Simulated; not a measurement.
# Bi2Pd (I4/mmm): electron–phonon coupling and resistivity

Question: is the lattice of Bi2Pd (I4/mmm) stable, and if so, what are its coupling constant and resistivity?

Main program and level: unnamed code; DFT PBEsol, scalar-relativistic, plane waves, PAW; PAW set soft_1.

Experimental background.

For Bi2Pd (quenched self-flux single crystal), “Low-temperature thermal expansion of the topological material candidates beta-PtBi2 and beta-Bi2Pd” (2022, arxiv:2204.02327) gives, by relaxation calorimetry, low-temperature polynomial fit: Sommerfeld coefficient γ (normal state in 6 kOe, per mole formula unit) 7.37 mJ/(mol K²).

**1. Starting point**

Symmetry: I4/mmm, No. 139, tetragonal system. Conventional cell: a = 3.362 Å, b = 3.362 Å, c = 12.983 Å, α = 90.00°, β = 90.00°, γ = 90.00°. Nearest to Bi lie 4 Pd at 2.97 Å. Nearest to Pd lie 8 Bi at 2.97 Å. Farther neighbours are not listed.

**2. Relaxation**

Lattice constant and positions set the bands and the force constants, so the cell is relaxed first.

Contents of input.yaml:

```yaml
crystal:
  lattice:
    - [-1.681, 1.681, 6.4915]
    - [1.681, -1.681, 6.4915]
    - [1.681, 1.681, -6.4915]
  atoms:
    - { symbol: Bi, position: [0.363, 0.363, 0.0] }
    - { symbol: Bi, position: [0.637, 0.637, 0.0] }
    - { symbol: Pd, position: [0.0, 0.0, 0.0] }
kpoints:
  mp_grid: { grid: [12, 12, 12] }
hamiltonian:
  xc: pbesol
  pseudopotentials: { kind: paw, paw: { folder: soft_1 }, xc_functional: pbe }
scf:
  occupations: { method: gaussian, width: 0.1 }
output:
  forces: true
  stress: true
  eigenvalues: true
relax:
  adjacent_minimum: "off"
  f_tol: 0.005
  max_steps: 80
  cell: { stress_tol: 0.05 }
```

Started as:

```bash
dft run input.yaml --threads 16 --pin off --max-ram 92160MiB --backend cuda --events-out ev --progress --plain --runs-dir out --max-vram 78GiB
```

Numbers of over 12 decimals in the logs are rounded to 6 here.

Log:

```text
basis.fft_grid_basis auto: the FFT boxes are laid along the combinations [[1, 0, 1], [0, 1, 1], [0, 0, 1]] of the cell's own vectors, 3.362, 3.362 and 6.913 Å long. The dense box has 24×24×48 points. Along the cell's own vectors, as sized, it would have 48×48×48, 4.00 times as many. Of the 16 symmetry operations that the crystal satisfies within crystal.symmetry.tolerance (time reversal apart; of a slab, those that k [...]
Engine: dft, aarch64-unknown-linux-gnu
Pseudopotentials: kind: paw
Pseudopotential: Bi, paw, valence charge 15, recommended cutoff 420 eV (normal), soft_1/Bi.paw
Pseudopotential: Pd, paw, valence charge 18, recommended cutoff 420 eV (normal), soft_1/Pd.paw
Functional definition: PBEsol
  exchange = pbesol_x
  correlation = pbesol_c
[...]
Crystal: 3 atoms, lattice volume = 73.374 Å³
Basis set: ecut = 420 eV, 1425 PW (Γ), FFT grids on a1+a3, a2+a3, a3, exchange–correlation on 48×48×96 points (8 copies of the dense FFT grid, shifted against one another)
Bands: 29, of which v1, the nominal top of the filled ones, is band 24 counted from 1 (23 counted from 0)
Symmetry: 16 space group operations
Space group: I4/mmm (ITA 139), of the structure as read, at distance tolerance 4.2e-5 Å
k-points: 163 of 1728
Non-local potential: Bi, projectors of the file, l = 0: 2, l = 1: 2, l = 2: 2, l = 3: 1
Non-local potential: Pd, projectors of the file, l = 0: 2, l = 1: 2, l = 2: 2, l = 3: 1
PAW form: soft (Blöchl's): semilocal exchange-correlation on the pseudo side does not see the compensation charge
PAW frozen core: Bi, regenerated for the run's functional, and the local potential with it (the file was generated under x = pbe(κ = 0.804, μ = 0.219515), c = pbe(β = 0.066725))
PAW frozen core: Pd, regenerated for the run's functional, and the local potential with it (the file was generated under x = pbe(κ = 0.804, μ = 0.219515), c = pbe(β = 0.066725))
PAW one-centre angular grid: Bi, 590 points (default); XC on 64 Gauss nodes
PAW one-centre angular grid: Pd, 590 points (default); XC on 64 Gauss nodes
Initial density: superposition of atomic densities (chi_scale 0.1, normalization cell, long waves kept (reshape's long-wave potential 0.04 eV rms))
Initial wavefunctions: pseudopotential atomic-orbital guess
[...]
Functional: x = pbesol(κ = 0.804, μ = 0.123457), c = pbesol(β = 0.046)
SCF iter   1: F=—  HF=-31400.743856 eV  |F-HF|=—  |Δ(HF+E_count)|=         —  Δρ=1.80e-1  dr2=4.64e1  ethr=3.10e-3  ⟨swp⟩=6.1  Hψ=19042  notcnv=0
preconditioner: auto → Kerker (q_TF=auto, 2.542 Å⁻¹)  [metal: Δε(μ)=0.004 eV  Ē_g=17.327 eV  σ=0.100 eV  W_gap=0.02  n_scr=20 (ndim 8)  ℏωp=27.4 eV  f_vac=0.000  D(μ)=3.62/eV (n_scr^D=34)]
SCF iter   2: F=—  HF=-31397.731176 eV  |F-HF|=—  |Δ(HF+E_count)|=    3.01e0  Δρ=8.74e-2  dr2=1.24e1  ethr=3.10e-3  ⟨swp⟩=2.2  Hψ=10622  notcnv=0
[...]
SCF iter   9: F=-31396.341579 eV  HF=-31396.341579 eV  |F-HF|=1.76e-8  |Δ(HF+E_count)|=   7.83e-7  Δρ=1.15e-5  dr2=7.52e-8  ethr=2.08e-10  ⟨swp⟩=4.8  Hψ=29816  notcnv=0
SCF 1 converged in 9 iterations: F = -31396.341579 eV  dr2 = 7.52e-8
  greatest PAW one-centre occupation: 0.999 electrons in one spin orbital (limit 2), on the Pd atom at site 2 (counted from 0), in its partial waves of l = 0
relax step   1: F+E_penalty+E_count = -31396.34157856 eV  Δ(F+E_penalty+E_count) = +0.000e0 eV  max|allowed force component| = 1.092e-1 eV/Å  Δτ_max = 0.0000 Å  P = -1.244 GPa  Ω = 73.374 Å³  (9 SCF iters, dr2 threshold 1.00e-7 eV, accepted)
[...]
Crystal: 3 atoms, lattice volume = 71.296 Å³
Basis set: ecut = 420 eV, 1409 PW (Γ), FFT grids on a1+a3, a2+a3, a3, exchange–correlation on 48×48×96 points (8 copies of the dense FFT grid, shifted against one another)
[...]
iter 1 solved again at ethr=5.68e-5 eV; its pass at ethr=3.10e-3 eV (dr2=2.73e-2 eV) is discarded
[...]
SCF 2 converged in 6 iterations: F = -31396.342398 eV  dr2 = 1.88e-7
relax step   2: F+E_penalty+E_count = -31396.34239773 eV  Δ(F+E_penalty+E_count) = -8.192e-4 eV  max|allowed force component| = 1.067e-1 eV/Å  Δτ_max = 0.0043 Å  P = +1.408 GPa  Ω = 71.296 Å³  energy of the carried Pulay correction = +2.340e-4 eV  (6 SCF iters, dr2 threshold 3.00e-7 eV, accepted)
[...]
SCF 3 converged in 6 iterations: F = -31396.347058 eV  dr2 = 6.06e-8
relax step   3: F+E_penalty+E_count = -31396.34705794 eV  Δ(F+E_penalty+E_count) = -4.660e-3 eV  max|allowed force component| = 1.114e-3 eV/Å  Δτ_max = 0.0025 Å  P = +0.004 GPa  Ω = 72.321 Å³  energy of the carried Pulay correction = +1.177e-4 eV  (6 SCF iters, dr2 threshold 3.00e-7 eV, accepted)
[...]
relax step   4: F+E_penalty+E_count = -31396.34718481 eV  Δ(F+E_penalty+E_count) = -1.269e-4 eV  max|allowed force component| = 2.285e-3 eV/Å  Δτ_max = 0.0009 Å  P = -0.001 GPa  Ω = 72.293 Å³  energy of the carried Pulay correction = +1.208e-4 eV  (5 SCF iters, dr2 threshold 4.49e-8 eV, accepted)
[...]
relax step   5: F+E_penalty+E_count = -31396.34722742 eV  Δ(F+E_penalty+E_count) = -4.262e-5 eV  max|allowed force component| = 1.001e-3 eV/Å  Δτ_max = 0.0000 Å  P = +0.002 GPa  Ω = 72.281 Å³  energy of the carried Pulay correction = +1.223e-4 eV  (5 SCF iters, dr2 threshold 1.27e-8 eV, accepted)
[...]
SCF iter   3: F=—  HF=-31396.347095 eV  |F-HF|=—  |Δ(HF+E_count)|=   1.42e-8  Δρ=3.46e-6  dr2=3.68e-9  ethr=4.02e-11  ⟨swp⟩=2.3  Hψ=6091  notcnv=0
SCF iter   4: F=—  HF=-31396.347095 eV  |F-HF|=—  |Δ(HF+E_count)|=   1.07e-9  Δρ=5.49e-7  dr2=4.19e-10  ethr=7.66e-12  ⟨swp⟩=2.0  Hψ=8439  notcnv=0
SCF iter   5: F=—  HF=-31396.347095 eV  |F-HF|=—  |Δ(HF+E_count)|=  6.18e-11  Δρ=1.94e-7  dr2=1.02e-10  ethr=1.00e-12  ⟨swp⟩=1.5  Hψ=4902  notcnv=0
SCF iter   6: F=-31396.347095 eV  HF=-31396.347095 eV  |F-HF|=1.09e-11  |Δ(HF+E_count)|=  1.46e-11  Δρ=8.60e-8  dr2=1.33e-11  ethr=1.00e-12  ⟨swp⟩=5.4  Hψ=21211  notcnv=0
SCF 6 converged in 6 iterations: F = -31396.347095 eV  dr2 = 1.33e-11
relax step   6: F+E_penalty+E_count = -31396.34709536 eV  Δ(F+E_penalty+E_count) = +1.321e-4 eV  max|allowed force component| = 1.041e-3 eV/Å  Δτ_max = 0.0000 Å  P = +0.003 GPa  Ω = 72.281 Å³  stress off target by 3.85e-3 GPa  SCF on the basis re-selected at this cell (its energy is not comparable with the rows above)  (6 SCF iters)
basis re-selected at this cell: Δ(F+E_penalty+E_count) = +1.321e-4 eV, ΔP = +0.001 GPa vs the last step (what re-selecting the basis moved, of the pressure what is left beyond the Pulay correction that the steps carried, after the strain that the cell walked since its last selection, with what the two solves' SCF thresholds leave and, on support functions, any second-order correction that the steps lacked; it is no m [...]
SCF converged after 6 iterations
Free energy (F): -31396.347095 eV
Harris-Foulkes:  -31396.347095 eV  (|F-HF|=1.09e-11)
Internal energy: -31396.341082 eV  (E = F + TS)
E sigma→0 (E₀):  -31396.344089 eV
Entropy (-TS):   -0.006013 eV (-2.004 meV/atom)
Fermi energy:    14.536876 eV
--- Per-component energies (eV) ---
  E_band       = -331.767682
  E_kinetic    = 959.561258
  E_local      = -5102.577845  (includes V_loc(G=0)·N_el)
  E_nonlocal   = 1194.698695
  E_hartree    = 2036.940391
  E_xc         = -440.159439
  E_vxc        = -438.727915  (∫ρ·V_xc dr)
  E_paw        = -24764.587942  (= ΣΔE_a)
  E_vpaw       = -1018.603510  (= ΣTr[D̂ρ^β])
  E_aug_tail   = 0.000648  (compensation charges beyond the density's cutoff)
  E_ewald      = -5280.698962
  E_core_change = 0.482114  (= ΣΔE_core)
  E_smearing   = -0.006013  (= −TS)
  E_closure    = -0.000000  (closes the sum)
  Σ components = -31396.347095   (vs F -31396.347095, Δ=0.00e0)
--- Forces (eV/Å), atoms counted from 1 ---
  atom   1  Bi     0.00000000     0.00000000    -0.00104134
  atom   2  Bi     0.00000000    -0.00000000     0.00104134
  atom   3  Pd     0.00000000    -0.00000000    -0.00000000
  max |Σ_I F_I| component: 9.09e-28 eV/Å
--- Stress (GPa, compression-positive) ---
        0.003848       0.000000       0.000000
        0.000000       0.003848       0.000000
       -0.000000       0.000000       0.001069
  P = ⅓ Tr σ = 0.0029 GPa (0.029 kbar)
--- Band table (eV; the first three rows and the last of 163) ---
  k-point 0: bands = [... 20 lower, 11.7183, 11.8941, 16.4040, 16.9483, 16.9483, 17.6515, 17.6515, 19.2235, ... 1 higher]
  k-point 1: bands = [... 20 lower, 11.7221, 11.7646, 15.5048, 15.8210, 16.4225, 16.8215, 17.7316, 20.5964, ... 1 higher]
  k-point 2: bands = [... 20 lower, 11.5345, 11.7202, 14.0017, 14.5850, 15.3066, 15.5486, 17.9870, 22.0022, ... 1 higher]
  k-point 162: bands = [... 20 lower, 11.7859, 11.8943, 12.9141, 15.9607, 15.9607, 19.2943, 19.2943, 20.4679, ... 1 higher]
--- Relaxed structure (5 steps of the walk, 5 accepted, 1 SCFs on fresh bases) ---
  F+E_penalty+E_count = -31396.34709536 eV   max|allowed force component| = 1.041e-3 eV/Å   (the final SCF, on the basis selected at the relaxed cell)
  cell:  # Å, volume = 72.2806 Å³
    - [-1.680987, 1.680987, 6.394890]
    - [1.680987, -1.680987, 6.394890]
    - [1.680987, 1.680987, -6.394890]
  atoms:
    - { symbol: Bi, position: [0.363062, 0.363062, 0] }
    - { symbol: Bi, position: [0.636938, 0.636938, 0] }
    - { symbol: Pd, position: [0, 0, 0] }
```

Wall time 5.9 s (1 × NVIDIA GB200 with 16 threads of Arm Neoverse V2, shared host); peak memory 1.1 GiB.

The steps of the relaxation:

```
step  energy less that of the first step (eV)  largest force component (eV/Å)  pressure (GPa)  volume (Å³)
   1                                   0.0000                          0.1092           -1.24        73.37
   2                                  -0.0008                          0.1067            1.41        71.30
   3                                  -0.0055                          0.0011            0.00        72.32
   4                                  -0.0056                          0.0023            0.00        72.29
   5                                  -0.0056                          0.0010            0.00        72.28
  6*                                  -0.0055                          0.0010            0.00        72.28
```

Relaxation steps marked * repeat the geometry before them on a plane-wave basis chosen anew for their cell, so energy and pressure can jump there.

The run keeps the 16 symmetry operations that it works with, so distortions that break them were not tested.

```
conventional cell, symmetrised  before   after  change
                         a (Å)   3.362   3.362  -0.0 %
                         b (Å)   3.362   3.362  -0.0 %
                         c (Å)  12.983  12.790  -1.5 %
              volume (Å³/atom)   24.46   24.09  -1.5 %
```

Final coordinates:

```xyz
3
Lattice="-1.6810 1.6810 6.3949 1.6810 -1.6810 6.3949 1.6810 1.6810 -6.3949" Properties=species:S:1:pos:R:3 pbc="T T T"
Bi    0.0000    0.0000    4.6435
Bi    0.0000    0.0000    8.1463
Pd    0.0000    0.0000    0.0000
```

Numbers from this step:

| Item | Value |
| --- | --- |
| pressure | 0.002921 GPa |
| volume per atom | 24.09 Å³/atom |
| metallic on mesh | yes |
| gap on the k-mesh | 0 eV |

The largest force is now 0.0010 eV/Å and the largest stress component 0.0038 GPa.

**3. Tight relaxation**

Residual forces and stress shift phonon frequencies, so the cell is relaxed again, with tight thresholds and the mesh and smearing of this input.

input.yaml, the sections that differ from step 2:

```yaml
crystal:
  lattice:
    - [-1.680986773, 1.680986773, 6.3948898169]
    - [1.680986773, -1.680986773, 6.3948898169]
    - [1.680986773, 1.680986773, -6.3948898169]
  atoms:
    - { symbol: Bi, position: [0.3630624038, 0.3630624038, 0.0] }
    - { symbol: Bi, position: [0.6369375962, 0.6369375962, 0.0] }
    - { symbol: Pd, position: [0.0, 0.0, 0.0] }
scf:
  occupations: { method: methfessel_paxton, width: 0.2 }
relax:
  adjacent_minimum: "off"
  f_tol: 0.001
  max_steps: 60
  cell: { stress_tol: 0.01 }
# kpoints, hamiltonian, output: as in step 2
```

Log:

```text
[the first part of the log is left out]
  E_paw        = -24764.582691  (= ΣΔE_a)
  E_vpaw       = -1018.596510  (= ΣTr[D̂ρ^β])
  E_aug_tail   = 0.000648  (compensation charges beyond the density's cutoff)
  E_ewald      = -5280.698961
  E_core_change = 0.482114  (= ΣΔE_core)
  E_smearing   = 0.000048  (= −TS)
  E_closure    = 0.000000  (closes the sum)
  Σ components = -31396.343989   (vs F -31396.343989, Δ=0.00e0)
--- Forces (eV/Å), atoms counted from 1 ---
  atom   1  Bi     0.00000000     0.00000000     0.00088968
[...]
-0.000000       0.000000      -0.006264
  P = ⅓ Tr σ = 0.0011 GPa (0.011 kbar)
--- Band table (eV; the first three rows and the last of 163) ---
[...]
--- Relaxed structure (1 steps of the walk, 1 accepted, 1 SCFs on fresh bases) ---
[...]
cell:  # Å, volume = 72.2806 Å³
    - [-1.680986773, 1.680986773, 6.3948898169]
    - [1.680986773, -1.680986773, 6.3948898169]
    - [1.680986773, 1.680986773, -6.3948898169]
  atoms:
    - { symbol: Bi, position: [0.363062, 0.363062, 0.0] }
    - { symbol: Bi, position: [0.636938, 0.636938, 0.0] }
    - { symbol: Pd, position: [0.0, 0.0, 0.0] }
```

Run time: 2.7 s. Hardware: 1 × NVIDIA GB200 with 16 threads; peak memory 1.1 GiB; 10 s of CPU time.

Little changed from the start: no atom moved by 0.005 Å and no cell edge by 0.1 %.

This step gave:

- pressure: 0.001095 GPa

The largest force is now 8.9e-4 eV/Å and the largest stress component 0.0063 GPa, small enough for phonons.

(Part 1 of 2 ends here.)

[Logs are printed without paths, hosts, clocks, repeated set-up lines and the standing remarks that a program may print on its own settings, such as how far it seeks lower states.]

[Hosts, paths, dates, database ids (printed as entryN), source tags and the programs' standing remarks are cut or masked in the printed files.]
